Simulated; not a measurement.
Computed results, one entry a study.

```
RaF2 (Fm-3m): from the cell to its phonons
1.0
     0.00000    3.18400    3.18400
     3.18400    0.00000    3.18400
     3.18400    3.18400    0.00000
Ra F
1 2
Direct
  0.00000 0.00000 0.00000
  0.25000 0.25000 0.25000
  0.75000 0.75000 0.75000
# method: DFT PBEsol, scalar-relativistic, plane waves, PAW
# program: unnamed code
# settings of one run: cutoff 540 eV, 8×8×8 k-mesh, 4×4×4 q-mesh, fixed occupations
# cost: 4 runs, 92 s in all on 8 threads of Intel Xeon 6975P-C (Granite Rapids), shared host (the runs of this entry)
# notes: The database entry behind the starting cell is an old determination (1936). The program’s warnings: phonon interpolation lacks quadrupole term. The volume was held at that of the database entry and not relaxed, so the modes belong to a cell under -0.96 GPa at this level. The program warns that the interpolation holds no quadrupole term, so branches close to Γ can be off in this crystal. Spin-orbit coupling is left out, which can matter for the heavy elements here. With the macroscopic field of the longitudinal modes the top of the zone-centre spectrum lies at 304 cm⁻¹, against 221 cm⁻¹ without it. [rest of the remark cut]
# space group (within 0.01 Å): Fm-3m
# volume per atom: 21.5 Å³
# gap on the k-mesh: 5.94 eV
# highest optical mode at the zone centre (no LO-TO term): 221 cm⁻¹
# top of the zone-centre spectrum with the field: 304 cm⁻¹
# lowest optical zone-centre mode: 159 cm⁻¹
# mean high-frequency dielectric constant: 2.43
# mean static dielectric constant: 8.91
# largest Born charge (third of the trace): 2.64 e
# lowest mode on the q mesh (acoustic modes at Γ apart): 36.2 cm⁻¹
# highest frequency on the path or at a solved wavevector: 304 cm⁻¹
# zero-point energy per atom: 29.3 meV
# heat capacity at 300 K: 23.6 J/(mol atoms K)
# vibrational entropy at 300 K: 36 J/(mol atoms K)
# Debye temperature (second moment): 321 K
# imaginary modes on the 4×4×4 q mesh: none
```

[Logs are printed without paths, hosts, clocks, repeated set-up lines and the standing remarks that a program may print on its own settings, such as how far it seeks lower states.]

[Hosts, paths, dates, database ids (printed as entryN), source tags and the programs' standing remarks are cut or masked in the printed files.]
